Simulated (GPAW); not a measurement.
# Dielectric function and optical constants of PbSe (Clausthalite), part 2 of 2

Aim: the dielectric function of PbSe (Clausthalite), and the optical constants that follow from it.

GPAW 26.7.0; DFT, PBE, plane-wave PAW (GPAW data sets), scalar-relativistic, RPA, optical limit.

So far. Step 2 (Ground state): There is a gap, 0.24 eV on this mesh (points off the mesh can give less), so no carriers' term is needed.

## 4. Dielectric function, RPA

Local fields let the induced charge screen the field inside the cell, which as a rule lowers ε, most along directions where the density is uneven.

This step: DFT, PBE, plane-wave PAW (GPAW data sets), scalar-relativistic, RPA, optical limit (GPAW 26.7.0).

df.py reads:

```python
from gpaw.response.df import DielectricFunction

df = DielectricFunction('full.gpw', frequencies={'type': 'nonlinear', 'domega0': 0.03, 'omega2': 8},
                        ecut=60,
                        eta=0.1,
                        nbands=39,
                        txt='df.txt')
for direction in ['x']:
    df.get_dielectric_function(xc='RPA', direction=direction, filename=f'df_{direction}.csv')
```

On the command line:

```bash
OMP_NUM_THREADS=1 python df.py
```

Log:

```text
Using integrator: PointIntegrator
NonLinearFrequencyDescriptor(from 0.000 to 49.845 eV, 465 points)
Nonperiodic BCs:  [False False False]
Using integrator: PointIntegrator
NonLinearFrequencyDescriptor(from 0.000 to 49.845 eV, 465 points)
Nonperiodic BCs:  [False False False]

Calculating chi0 body with:
    Ground state adapter containing:
    Number of spins: 1
    Number of kpoints: 1000
    Number of irreducible kpoints: 47
    Number of completely occupied states: 10
    Number of partially occupied states: 10

    Linear response parametrization:
    q_c: [0.0, 0.0, 0.0]
    Number of frequency points: 465
    Planewave cutoff: 60.0
    Number of bands: 39
    Number of planewaves: 59
    Broadening (eta): 0.1

Integrating chi0 body.

Symmetries of q_c:
    Direct symmetries (Uq -> q): 48
    Indirect symmetries (TUq -> q): 0
In total 48 allowed symmetries.

47 groups of equivalent kpoints. 95.3% reduction.

Integral kind: spectral function

Calculating chi0 optical extensions with:
    Ground state adapter containing:
    Number of spins: 1
    Number of kpoints: 1000
    Number of irreducible kpoints: 47
    Number of completely occupied states: 10
    Number of partially occupied states: 10

    Linear response parametrization:
    Number of frequency points: 465
    Planewave cutoff: 60.0
    Number of bands: 39
    Number of planewaves: 59
    Broadening (eta): 0.1
Integrating chi0 head and wings.

Symmetries of q_c:
    Direct symmetries (Uq -> q): 48
    Indirect symmetries (TUq -> q): 0
In total 48 allowed symmetries.

47 groups of equivalent kpoints. 95.3% reduction.

Integral kind: spectral function wings
```

Run time: 13 s. Hardware: 1 thread of Arm Neoverse V1, shared host; peak memory 0.3 GiB.

Read-outs, printed or worked out from the files:

| Item | Value |
| --- | --- |
| electronic dielectric constant ε∞, mean over x, y and z (by symmetry where fewer were run) | 28.82 |
| centre of weight of the strongest loss peak in the window | 15.13 eV |

Some rows of df_x.csv (energy; Re and Im without local fields; Re and Im with them):

```text
0.000000, 30.636911, -0.000000, 28.817251, -0.000000
0.555532, 20.850068, 1.610274, 19.064357, 1.555861
1.143969, 30.253487, 7.609540, 27.891497, 6.993981
1.768324, 29.766667, 11.655937, 26.714660, 10.615053
2.431988, -5.493404, 62.159193, -0.258762, 58.974376
3.138794, -2.006374, 21.865147, -1.494197, 19.795883
3.893091, -12.709480, 7.931045, -12.612580, 8.360616
4.699832, -5.666176, 4.592543, -5.586921, 4.609259
5.564682, -2.434148, 3.217100, -2.715259, 2.960679
6.494155, -0.695127, 2.770402, -1.232143, 2.272120
7.495775, 0.069000, 3.285955, -0.343029, 2.219030
8.578281, -1.693743, 3.021088, -1.122403, 2.511469
9.751884, -1.186642, 2.392548, -0.595237, 1.605387
11.028587, -1.210547, 1.630909, -0.460207, 1.295842
12.422601, -0.717837, 0.965253, -0.281967, 0.972109
13.950874, -0.336652, 0.521102, -0.171380, 0.566487
15.633783, 0.060768, 0.285014, 0.144749, 0.289671
17.496047, 0.489278, 0.314542, 0.615510, 0.267752
19.567954, 0.249334, 0.591187, 0.450100, 0.671581
```

The Im ε, E ∥ x has structure finer than the step of the table below, so its rows give means over 0.5 eV, whole bins alone (the curve runs from 0 to 21.9 eV). Peaks (eV: height): 0.24: 12.2, 2.39: 60.8.

Sum at mesh points, not converged in k; values under the direct gap are tails of Lorentzian lines. Im ε, E ∥ x against photon energy; means over each step:

```
photon energy (eV)  Im ε, E ∥ x
               0.5         3.63
               1.0         4.01
               1.5         10.8
               2.0         21.1
               2.5         43.3
               3.0         17.9
               3.5         17.5
               4.0         7.69
               4.5         4.90
               5.0         3.47
               5.5         2.96
               6.0         2.36
               6.5         2.36
               7.0         2.41
               7.5         2.38
               8.0         2.83
               8.5         2.38
               9.0         1.95
               9.5         1.60
              10.0         1.61
              10.5         1.27
              11.0         1.26
              11.5         1.13
              12.0         1.06
              12.5        0.950
              13.0         1.03
              13.5        0.823
              14.0        0.562
              14.5        0.475
              15.0        0.353
              15.5        0.324
              16.0        0.303
              16.5        0.304
              17.0        0.273
              17.5        0.288
              18.0        0.452
              18.5        0.660
              19.0        0.616
              19.5        0.627
              20.0        0.499
              20.5        0.440
              21.0        0.536
              21.5        0.486
```

The reflectivity at normal incidence, E ∥ x has structure finer than the step of the table below, so its rows give means over 0.5 eV, whole bins alone (the curve runs from 0 to 21.9 eV). Peaks (eV: height): 2.62: 71.8, 3.94: 75.9, 7.10: 36.4, 9.35: 36.8, 10.17: 37.1, 11.87: 28.3, 13.60: 38.8.

Sum at mesh points, not converged in k. Reflectivity at normal incidence, E ∥ x against photon energy; means over each step:

```
photon energy (eV)  reflectivity at normal incidence, E ∥ x (%)
               0.5                                         39.8
               1.0                                         44.8
               1.5                                         46.6
               2.0                                         53.7
               2.5                                         68.6
               3.0                                         57.9
               3.5                                         61.7
               4.0                                         71.4
               4.5                                         63.3
               5.0                                         58.7
               5.5                                         53.1
               6.0                                         44.6
               6.5                                         37.0
               7.0                                         31.7
               7.5                                         25.1
               8.0                                         31.0
               8.5                                         33.3
               9.0                                         34.1
               9.5                                         32.2
              10.0                                         32.1
              10.5                                         29.0
              11.0                                         28.2
              11.5                                         24.2
              12.0                                         26.2
              12.5                                         24.0
              13.0                                         22.5
              13.5                                         32.1
              14.0                                         28.6
              14.5                                         26.3
              15.0                                         22.2
              15.5                                         14.8
              16.0                                         8.65
              16.5                                         6.50
              17.0                                         4.10
              17.5                                         2.16
              18.0                                         1.97
              18.5                                         3.97
              19.0                                         5.48
              19.5                                         5.84
              20.0                                         6.15
              20.5                                         4.52
              21.0                                         4.82
              21.5                                         6.96
```

The Im ε, E ∥ x has structure finer than the step of the table below, so its rows give means over 0.5 eV, whole bins alone (the curve runs from 0 to 21.9 eV). Peaks (eV: height): without local fields 0.24: 12.4, 2.39: 66.1; with local fields 0.24: 12.2, 2.39: 60.8.

Sum at mesh points, not converged in k; values under the direct gap are tails of Lorentzian lines. The Im ε, E ∥ x by photon energy; means over each step:

```
photon energy (eV)  without local fields  with local fields
               0.5                  3.69               3.63
               1.0                  4.34               4.01
               1.5                  11.6               10.8
               2.0                  24.4               21.1
               2.5                  46.1               43.3
               3.0                  19.3               17.9
               3.5                  18.4               17.5
               4.0                  7.52               7.69
               4.5                  5.10               4.90
               5.0                  3.65               3.47
               5.5                  3.18               2.96
               6.0                  2.74               2.36
               6.5                  2.87               2.36
               7.0                  3.18               2.41
               7.5                  3.54               2.38
               8.0                  3.85               2.83
               8.5                  3.03               2.38
               9.0                  2.53               1.95
               9.5                  2.29               1.60
              10.0                  2.05               1.61
              10.5                  1.74               1.27
              11.0                  1.54               1.26
              11.5                  1.39               1.13
              12.0                  1.13               1.06
              12.5                 0.969              0.950
              13.0                 0.886               1.03
              13.5                 0.578              0.823
              14.0                 0.510              0.562
              14.5                 0.461              0.475
              15.0                 0.368              0.353
              15.5                 0.331              0.324
              16.0                 0.378              0.303
              16.5                 0.352              0.304
              17.0                 0.313              0.273
              17.5                 0.344              0.288
              18.0                 0.533              0.452
              18.5                 0.629              0.660
              19.0                 0.543              0.616
              19.5                 0.565              0.627
              20.0                 0.421              0.499
              20.5                 0.450              0.440
              21.0                 0.544              0.536
              21.5                 0.371              0.486
```

Sum at mesh points, not converged in k; values under the direct gap are tails of Lorentzian lines. The loss function −Im 1/ε at q → 0, E ∥ x by energy loss; read off at these points:

```
energy loss (eV)  loss function −Im 1/ε at q → 0, E ∥ x
            0.00                                      0
            0.50                                0.00581
            1.00                                0.00416
            1.50                                 0.0166
            2.00                                 0.0149
            2.50                                 0.0193
            3.00                                 0.0654
            3.50                                 0.0477
            4.00                                 0.0444
            4.50                                 0.0995
            5.00                                  0.139
            5.50                                  0.180
            6.00                                  0.256
            6.50                                  0.341
            7.00                                  0.316
            7.50                                  0.440
            8.00                                  0.339
            8.50                                  0.343
            9.00                                  0.417
            9.50                                  0.547
           10.00                                  0.467
           10.50                                  0.680
           11.00                                  0.685
           11.50                                  0.856
           12.00                                  0.860
           12.50                                  0.970
           12.75                                   1.12
           13.00                                  0.838
           13.50                                  0.844
           14.00                                   1.58
           14.50                                   2.02
           15.00                                   2.86
           15.15                                   2.93
           15.50                                   2.48
           15.63                                   2.75
           16.00                                   1.62
           16.50                                   1.30
           17.00                                  0.896
           17.50                                  0.593
           18.00                                  0.586
           18.50                                  0.759
           19.00                                   1.04
           19.50                                  0.963
           19.81                                   1.27
           20.00                                   1.17
           20.50                                  0.998
           21.00                                  0.952
           21.50                                   1.31
           21.62                                   1.42
```

Optical constants at common wavelengths, from n + ik = √ε:

```
wavelength (nm)     n      k  R (%)     1/α
            800  4.97  1.094   46.1   58 nm
            633  6.03  1.668   53.8   30 nm
            532  6.53  4.334   65.4  9.8 nm
            405  2.80  2.932   51.4   11 nm
            365  2.55  3.442   58.3  8.4 nm
            308  0.89  3.175   74.0  7.7 nm
            248  0.80  2.053   57.3  9.6 nm
```

Below the direct gap, k and the depth come from the tails of the Lorentzian lines, not from transitions.

## 5. What came out

| Quantity | Value |
| --- | --- |
| electronic dielectric constant ε∞, mean over x, y and z (by symmetry where fewer were run) (RPA) | 28.8 |
| centre of weight of the strongest loss peak in the window, first axis | 15.1 eV |

**Reading.** At this level (PBE, RPA) PbSe has ε∞ = 28.8 and n = 4.70 at 1550 nm. On the mesh the gap is 0.24 eV and the least direct gap 0.24 eV. Local fields change the static value along x from 30.64 to 28.82 (-6 %). Excitons and phonon-assisted transitions are missing; PBE gaps are as a rule too small, which pulls the onset down and ε∞ up, while the missing spin-orbit coupling works the other way with such heavy atoms. Spin-orbit coupling is left out although heavy atoms are present. The gap is small and seen on the mesh alone; bands may touch between the points, and no carriers' term was added. The sum runs over mesh points 0.18 Å⁻¹ apart with no interpolation, so peaks are partly noise of the mesh; over so small a direct gap single mesh points weigh heavily, so ε∞, n and their changes from run to run can be far off.

[Machine, clock and banner lines and Python warnings are left out of the logs.]

[Logs are printed without paths, hosts, clocks, repeated set-up lines and the standing remarks that a program may print on its own settings, such as how far it seeks lower states.]

[Hosts, paths, dates, database ids (printed as entryN), source tags and the programs' standing remarks are cut or masked in the printed files.]
